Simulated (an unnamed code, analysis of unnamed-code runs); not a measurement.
# Charge state 0 of V_S (site 2) in Li9S3N (Pm-3m), part 2 of 2

Aim: the structure, spin and electronic states of V_S (site 2) in Li9S3N (Pm-3m) with charge 0. The model is a cell of 208 host atoms with 1 S taken out.

unnamed code; plane-wave PAW DFT, PBEsol; relaxation and single points of a defect supercell.

So far: The starting structure; Relaxing the atoms, PBEsol.

## Step 3: Single point on the relaxed structure

Level of this step: plane-wave PAW DFT, PBEsol; single point of a neutral defect supercell on the structure relaxed with PBEsol (unnamed code).

This run also reports how far each state near the gap is spread.

Input file q0.point/input.yaml:

```yaml
crystal:
  checkpoint: "../q0.relax_smeared.run"
  host: checkpoint
basis:
  ecutwfc: 420
  xc_grid: 2
hamiltonian:
  xc: pbesol
kpoints:
  mp_grid: { grid: [1, 1, 1] }
scf:
  occupations: { method: fermi_dirac, width: 0.01 }
  max_iter: 60
output:
  forces: true
  eigenvalues: true
  charged_corrections:
    epsilon: 4.54
    static_epsilon: 11.18
    defect_position: [0.25, 0.75, 0.5]
  eigenstates: { localisation: true }
  populations: true
  band_densities: [{ bands: [v1, v1] }, { bands: [c1, c1] }]
  write_density: true
  write_potential: true
  volumetric_format: npy
  elf: true
checkpoint:
  read: "../q0.relax_smeared.run"
  write: "../q0.point.run"
  compress: false
  write_wavefunctions: false
  write_every: 100000
```

On the command line:

```console
dft run input.yaml --threads 4 --pin off --max-ram 15073MiB --backend cpu --events-out ev --progress --plain --runs-dir out
```

Numbers of over 12 decimals in the logs are rounded to 6 here.

What it wrote:

```text
[...]
crystal.checkpoint: the structure is that of <dir>, a `relax` run, at its step 4: its result, under pbesol at a charge of 0 e; 207 atoms read, 0 with a starting moment; crystal.structure_sha256 for this input is
[...]
Crystal: 207 atoms, lattice volume = 2596.805 Å³
Basis set: ecut = 420 eV, 50701 PW (Γ), exchange–correlation on 216×216×216 points (8 copies of the dense FFT grid, shifted against one another)
Bands: 604, of which v1, the nominal top of the filled ones, is band 397 counted from 1 (396 counted from 0)
Symmetry: 1 space group operations
[...]
k-points: 1
[...]
SCF iter   1: F=—  HF=-77093.809089 eV  |F-HF|=—  |Δ(HF+E_count)|=         —  Δρ=9.40e-9  dr2=2.63e-12  ethr=1.00e-12  ⟨swp⟩=3.0  Hψ=1382  notcnv=0
[...]
SCF iter   6: F=-77093.809089 eV  HF=-77093.809089 eV  |F-HF|=4.37e-11  |Δ(HF+E_count)|=  4.37e-11  Δρ=1.06e-11  dr2=4.55e-18  ethr=1.00e-12  ⟨swp⟩=1.0  Hψ=1012  notcnv=0
SCF 1 converged in 6 iterations: F = -77093.809089 eV  dr2 = 4.55e-18
[...]
SCF converged after 6 iterations
Free energy (F): -77093.809089 eV
[...]
Internal energy: -77093.809089 eV  (E = F + TS)
E sigma→0 (E₀):  -77093.809089 eV
Fermi energy:    5.390471 eV
[...]
--- Forces (eV/Å), atoms counted from 1 ---
  atom   1  Li    -0.00304898    -0.00016008    -0.00121740
  atom   2  Li     0.00035871    -0.00113541     0.00117574
  [... 53 atoms left out ...]
  atom  56  Li    -0.00168511    -0.00651412    -0.00044951
  [... 3 atoms left out ...]
  atom  60  Li    -0.00309612     0.00644076    -0.00063607
  atom  61  Li     0.00080229    -0.00462748     0.00123611
  [... 4 atoms left out ...]
  atom  66  Li    -0.00138866    -0.00098804    -0.00015587
  [... 2 atoms left out ...]
  atom  69  Li    -0.00394641    -0.00504581    -0.00118818
  [... 9 atoms left out ...]
  atom  79  Li     0.00442810    -0.00000685     0.00036466
  [... 3 atoms left out ...]
  atom  83  Li     0.00467027     0.00184917     0.00233794
  [... 6 atoms left out ...]
  atom  90  Li     0.00364561    -0.00046042    -0.00253127
  atom  91  Li     0.00090237     0.00078756    -0.00598550
  [... 2 atoms left out ...]
  atom  94  Li    -0.00511460     0.00436882    -0.00272152
  [... 113 atoms left out ...]
  max |Σ_I F_I| component: 4.38e-8 eV/Å
--- Band table (eV) ---
[...]
--- Löwdin populations: 207 sites ---
  site symbol       q [e]
     0     Li      2.3609
     1     Li      2.3659
  [... 53 atoms left out ...]
    55     Li      2.4325
  [... 3 atoms left out ...]
    59     Li      2.4319
    60     Li      2.4321
  [... 4 atoms left out ...]
    65     Li      2.4077
  [... 2 atoms left out ...]
    68     Li      2.4314
  [... 9 atoms left out ...]
    78     Li      2.4314
  [... 3 atoms left out ...]
    82     Li      2.4326
  [... 6 atoms left out ...]
    89     Li      2.4310
    90     Li      2.4084
  [... 2 atoms left out ...]
    93     Li      2.4327
  [... 113 atoms left out ...]
  spilling = 0.016322 (of n_electrons = 794.000000)
--- Band densities, each state counted as filled ---
  window                                       electrons  max residual (eV)  cut levels
  bands: [v1, v1]                               2.000000            1.3e-10           0
  bands: [c1, c1]                               2.000000            7.4e-10           0
```

Run time: 80 s. Hardware: 4 threads of Arm Neoverse V1, shared host; peak memory 4.1 GiB.

The column dr2 measures how far the density is from self-consistency, as an energy; F and HF (Harris–Foulkes) agree once it is small.

States next to the filling edge at the first k-point, on the run's own zero (eigenstates.tsv). The participation number counts the atoms that a state is spread over, of 207; bands count from 0.

| spin | band | energy (eV) | occupation | participation | largest share on | share |
| --- | --- | --- | --- | --- | --- | --- |
| both | 391 | 3.492 | 2.00 | 33.9 | N180 | 0.08 |
| both | 392 | 3.494 | 2.00 | 40.0 | N180 | 0.04 |
| both | 393 | 3.596 | 2.00 | 48.0 | N180 | 0.05 |
| both | 394 | 3.602 | 2.00 | 47.3 | N180 | 0.04 |
| both | 395 | 3.602 | 2.00 | 47.3 | N78 | 0.04 |
| both | 396 | 4.779 | 2.00 | 18.0 | Li94 | 0.08 |
| both | 397 | 6.003 | 0.00 | 174.2 | Li115 | 0.01 |
| both | 398 | 6.059 | 0.00 | 176.9 | Li146 | 0.01 |
| both | 399 | 6.603 | 0.00 | 120.5 | Li116 | 0.02 |
| both | 400 | 7.155 | 0.00 | 19.2 | Li91 | 0.13 |
| both | 401 | 7.185 | 0.00 | 35.1 | Li83 | 0.07 |

Under PBEsol at the zone centre alone, the highest filled state is spread over 18 of 207 atoms, and the lowest empty one, 1.22 eV above it, is spread over 174 of 207 atoms.

Valence electrons by atom (Löwdin), nearest atoms first, with the excess over far atoms of the same element, which can also hold differences between inequivalent host sites (the log counts sites from 0):

| atom | distance from the centre (Å) | electrons | excess |
| --- | --- | --- | --- |
| Li83 | 2.47 | 2.433 | 0.071 |
| Li61 | 2.47 | 2.432 | 0.071 |
| Li94 | 2.47 | 2.433 | 0.071 |
| Li56 | 2.47 | 2.433 | 0.071 |
| Li79 | 2.47 | 2.431 | 0.070 |
| Li60 | 2.47 | 2.432 | 0.070 |
| Li69 | 2.48 | 2.431 | 0.070 |
| Li90 | 2.48 | 2.431 | 0.070 |

Smooth density of the highest filled band in the ac plane at fractional y = 0.750, through the centre, with atoms of S and N within 0.45 Å of it.

Ten steps, logarithmic in the rise over the least value, from '0' (0.000 Å⁻³) to '9' (0.054 Å⁻³), each cell a mean:
```
00000000000011000000000000000001110000000000
00000000000000000000000000000000000001111100
00000001122210000000000000000000000012333210
00000001234332100000000000000000000012344442
10111100146643100000000000000000000001235664
14432222246763210000000000000000010000012454
55531001247862000000000000000000000000000013
44312344322443211000000000000000000000000113
10135677776642111211000000000000000000000111
10257889999887531122101111100000000011110012
42147899999999874124412443321001100012333323
45325789999999987523542665432100110012345663
15532578999999998752354355443210011001234555
02331246899999998864123212332210001000122332
00122112467889888764101210001000000000001111
00011122123566766542011111000000000000000000
00000001356531122113454210000000000000000000
00000000137864211124553210000000110000000000
00000001247752111223322554310000000000000000
00000001234553100111002565432100000000000000
00000000122333210000000234433210000000000000
00000000001121100000000012322110000000000000
00000000000000000000000000111000000000000000
00000000010000000000000000000000111000000000
```
Columns run along a (15.4 Å), rows up along c (15.4 Å). Atoms in or near the plane, at fractional coordinates: S at (0.25, 0.00), S at (0.00, 0.25), S at (0.00, 0.00), N at (0.25, 0.25), S at (0.00, 0.75), S at (0.00, 0.50), N at (0.25, 0.75), S at (0.75, 0.00), S at (0.50, 0.25), S at (0.50, 0.00), N at (0.75, 0.25), S at (0.75, 0.50), S at (0.50, 0.75), S at (0.50, 0.50) and more.

Smooth density of the lowest empty band in the ac plane at fractional y = 0.750, through the centre, with atoms of S and N within 0.45 Å of it.

Ten steps, logarithmic in the rise over the least value, from '0' (0.00 × 1e-3 Å⁻³) to '9' (1.82 × 1e-3 Å⁻³), each cell a mean:
```
98636888876554455543799863688887556445664379
87537999874367653210268753799987436765322126
12146899974268887530001214789997425788752000
20024678864268998751342001467886426899864244
86234334442157999854798623433454225899974589
98546776431025788854799863677642014678875589
98537898753232356653799863789975213235665379
77436899863146654321268853689997425665432125
11025788863257888641001213678997426888864100
20002456653147999862233101357887426899975234
86212212221036788863688631223467536789974478
98525553200013567753689972566555556778764589
97536777531000134432699873578887645444553379
77447898752023432110257753689987436765321036
11147899863146666420001113689997425888763100
20014678764257888741232001467887426899875234
86234334553157999853688622433455315799985479
98636776322246788863689863677642213578985479
98637898752012356653699973689876311235665379
87536899974145654321258863689997414665432126
12126789874258888641002211578987425888864100
31013578874268999862343100256787426899986234
86223334675368999853798622333467536899985479
99635666555567888754789963666655556788875479
```
Columns run along a (15.4 Å), rows up along c (15.4 Å). Atoms in or near the plane, at fractional coordinates: S at (0.25, 0.00), S at (0.00, 0.25), S at (0.00, 0.00), N at (0.25, 0.25), S at (0.00, 0.75), S at (0.00, 0.50), N at (0.25, 0.75), S at (0.75, 0.00), S at (0.50, 0.25), S at (0.50, 0.00), N at (0.75, 0.25), S at (0.75, 0.50), S at (0.50, 0.75), S at (0.50, 0.50) and more.

Valence density in the ac plane at fractional y = 0.750, through the centre, with atoms of S and N within 0.45 Å of it. It is the smooth field of the valence electrons, not physical close to the nuclei.

Values in e/Å³, 13 rows by 16 columns, each cell a mean:
```
0.8 0.4 0.1 0.5 0.8 0.4 0.1 0.5 0.8 0.3 0.1 0.5 0.8 0.4 0.1 0.5
0.1 0.1 0.1 0.1 0.1 0.1 0.1 0.1 0.1 0.1 0.1 0.1 0.1 0.1 0.1 0.1
0.5 0.1 0.2 1.0 0.6 0.1 0.2 0.8 0.5 0.1 0.2 1.1 0.7 0.1 0.2 0.8
0.9 0.3 0.1 1.0 1.9 0.3 0.1 0.6 0.9 0.3 0.1 1.0 1.9 0.3 0.1 0.6
0.2 0.2 0.1 0.1 0.2 0.1 0.1 0.1 0.2 0.2 0.1 0.1 0.2 0.1 0.1 0.1
0.3 0.1 0.1 0.1 0.1 0.1 0.2 0.6 0.3 0.1 0.2 0.6 0.3 0.1 0.2 0.6
0.9 0.3 0.1 0.1 0.1 0.1 0.2 0.8 0.9 0.3 0.2 0.8 0.9 0.3 0.2 0.8
0.4 0.2 0.1 0.1 0.1 0.1 0.1 0.2 0.4 0.2 0.1 0.2 0.4 0.2 0.1 0.2
0.2 0.1 0.1 0.3 0.2 0.1 0.2 0.4 0.2 0.1 0.1 0.3 0.2 0.1 0.2 0.4
0.8 0.2 0.2 1.6 1.8 0.2 0.2 0.9 0.8 0.2 0.2 1.6 1.8 0.2 0.2 0.9
0.7 0.3 0.1 0.3 0.8 0.2 0.1 0.3 0.7 0.3 0.1 0.3 0.8 0.2 0.1 0.3
0.1 0.1 0.1 0.2 0.1 0.1 0.1 0.2 0.1 0.1 0.1 0.2 0.1 0.1 0.1 0.2
0.7 0.2 0.2 0.9 0.7 0.2 0.2 0.9 0.7 0.2 0.2 0.9 0.7 0.2 0.2 0.9
```
Columns run along a (15.4 Å), rows up along c (15.4 Å). Atoms in or near the plane, at fractional coordinates: S at (0.25, 0.00), S at (0.00, 0.25), S at (0.00, 0.00), N at (0.25, 0.25), S at (0.00, 0.75), S at (0.00, 0.50), N at (0.25, 0.75), S at (0.75, 0.00), S at (0.50, 0.25), S at (0.50, 0.00), N at (0.75, 0.25), S at (0.75, 0.50), S at (0.50, 0.75), S at (0.50, 0.50) and more.

From the caveats of place-levels on the PBEsol run of this state at the zone centre alone, each cut to its opening words:

- charge 0: its only k-point is the zone centre, where a defect's energies can be off by tenths of an eV or more

## Step 4: Summary of results

```
charge                                                                 : 0
total moment                                                           : none, the run has no spin polarisation
energy gained in the first finished relaxation of this state as set up : 0.44 eV, from the randomly displaced start
largest displacement from the ideal sites                              : 0.13 Å
atoms nearest to the centre                                            : Li 2.47, Li 2.47, Li 2.47, Li 2.47, Li 2.47, Li 2.47, Li 2.48, Li 2.48 Å
highest filled state at the first k-point                              : spread over 18 of 207 atoms
lowest empty state at the first k-point                                : 1.22 eV above it, spread over 174 of 207 atoms
```

At charge 0 the cell relaxes by 0.44 eV from its start (a figure that depends in part on that start) in its first finished relaxation; after the last one (PBEsol) atoms stand up to 0.13 Å from the ideal sites; at the first k-point the highest filled state is spread over 18 of 207 atoms and the lowest empty one lies 1.22 eV above it. place-levels (PBEsol) holds charge 0 at 0 μB, and puts (+1/0) at 1.20 eV above the valence top, with a gap of 2.37 eV. The energy fell by 0.438 eV from the randomly displaced start; against the sites as typed, Li66 ends farthest off, by 0.13 Å, once the mean shift is taken out. Limits: PBEsol makes the gap too small and tends to spread out bound carriers.

[Logs are printed without paths, hosts, clocks, repeated set-up lines and the standing remarks that a program may print on its own settings, such as how far it seeks lower states.]

[Hosts, paths, dates, database ids (printed as entryN), source tags and the programs' standing remarks are cut or masked in the printed files.]

[A defect's name tells the site on which it was built; relaxed atoms can leave that site.]

[For some hosts the program warned that the k-mesh of the response run may be too coarse for force constants and the static dielectric constant; such warnings are not shown here.]
